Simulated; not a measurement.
## GaSb (F-43m): energy less the reference against volume, fitted and tested on a withheld row

The database entry behind the starting cell differs from later determinations by our own check (about 0.4 % long), so it need not match the best structure at ambient conditions.

System: GaSb (F-43m), 1 Ga and 1 Sb in the cell. From the study “GaSb (F-43m): zone-centre modes under pressure”.

Method: DFT LDA, scalar-relativistic, plane waves, PAW; PAW set soft_1. Settings shared by all rows: cutoff 420 eV, 12×12×12 k-mesh, Gaussian occupations. Spin-orbit coupling is left out, which can matter for the heavy elements here. The PAW files were made for PBE; the program adapts parts of them to the functional of the run, but their partial waves stay those of PBE, an approximation that was not tested in this session. Only the zone centre was solved, so an instability at another wavevector cannot show here. The k mesh is shifted off Γ, so the gap on the mesh misses a band edge that lies there. The shift also lowers the symmetry that the program can use, which splits degenerate modes slightly; labels are left out.

Each row is one cell with its response, relaxed at fixed volume as far as symmetry leaves anything free; energies are extrapolated to zero smearing, and E0 is that at rest; shape and atoms are relaxed in each cell where symmetry leaves them free; all runs use 12×12×12 k points and Gaussian smearing of 0.015 eV.

Results; the value marked ? is withheld:

| volume (Å³/atom) | energy less the reference (meV/atom) |
| --- | --- |
| 24.902 | ? |
| 25.455 | 36.09 |
| 26.008 | 19.47 |
| 26.562 | 8.30 |
| 27.115 | 1.99 |
| 27.392 | 0.48 |
| 27.669 | 0.00 |
| 28.222 | 1.87 |
| 28.775 | 7.16 |
| 29.329 | 15.52 |

Q: What energy less the reference should the row at volume = 24.902 Å³/atom hold? Fit a suitable law to the other rows.

**Law.** Energy against volume follows the Birch–Murnaghan form, which is a polynomial in the Eulerian strain: third order, a cubic in t = (V/27.392)^(−2/3) − 1. In symbols, E = c0 + c1 t + c2 t² + c3 t³, with energy less the reference in meV/atom.

**Fit.** Least squares on 9 rows gives c0 = 0.48457, c1 = 145.908, c2 = 11052.4 and c3 = 4321.

| volume (Å³/atom) | t | computed | fit | computed − fit |
| --- | --- | --- | --- | --- |
| 25.455 | 0.050108 | 36.09 | 36.089 | 0.001 |
| 26.008 | 0.035169 | 19.47 | 19.474 | -0.004 |
| 26.562 | 0.020725 | 8.30 | 8.294 | 0.006 |
| 27.115 | 0.006799 | 1.99 | 1.989 | 0.001 |
| 27.392 | 0 | 0.48 | 0.485 | -0.005 |
| 27.669 | -0.0066853 | 0.00 | 0.002 | -0.002 |
| 28.222 | -0.019704 | 1.87 | 1.868 | 0.002 |
| 28.775 | -0.032304 | 7.16 | 7.159 | 0.001 |
| 29.329 | -0.044529 | 15.52 | 15.521 | -0.001 |

The slope vanishes at t = -0.006626, so the minimum lies at V = 27.392 × (1 + t)^(−3/2) = 27.67 Å³/atom. There B = V d²E/dV² = (4/9)(1 + t)² (d²E/dt²) / V = 55.7 GPa.

**Prediction.** At volume = 24.902 Å³/atom, t = 0.065597, so the law predicts 58.834 meV/atom. The computed value is 58.83 meV/atom, within one unit of its last digit of the prediction. The row lies beyond the fitted rows, so this is an extrapolation. The miss is of the size of the rounding of the printed values.

Measured cost of this study's runs, whether or not they are used above (LDA, GaSb, 2 atoms, k-mesh 12×12×12, cutoff 420 eV), all on 4 threads of Arm Neoverse V2, shared host:

| run | runs | wall time |
| --- | --- | --- |
| cell relaxation | 11 | 6.3 to 11 s each |
| DFPT phonons | 10 | 28 to 30 s each |

[Hosts, paths, dates, database ids (printed as entryN), source tags and the programs' standing remarks are cut or masked in the printed files.]
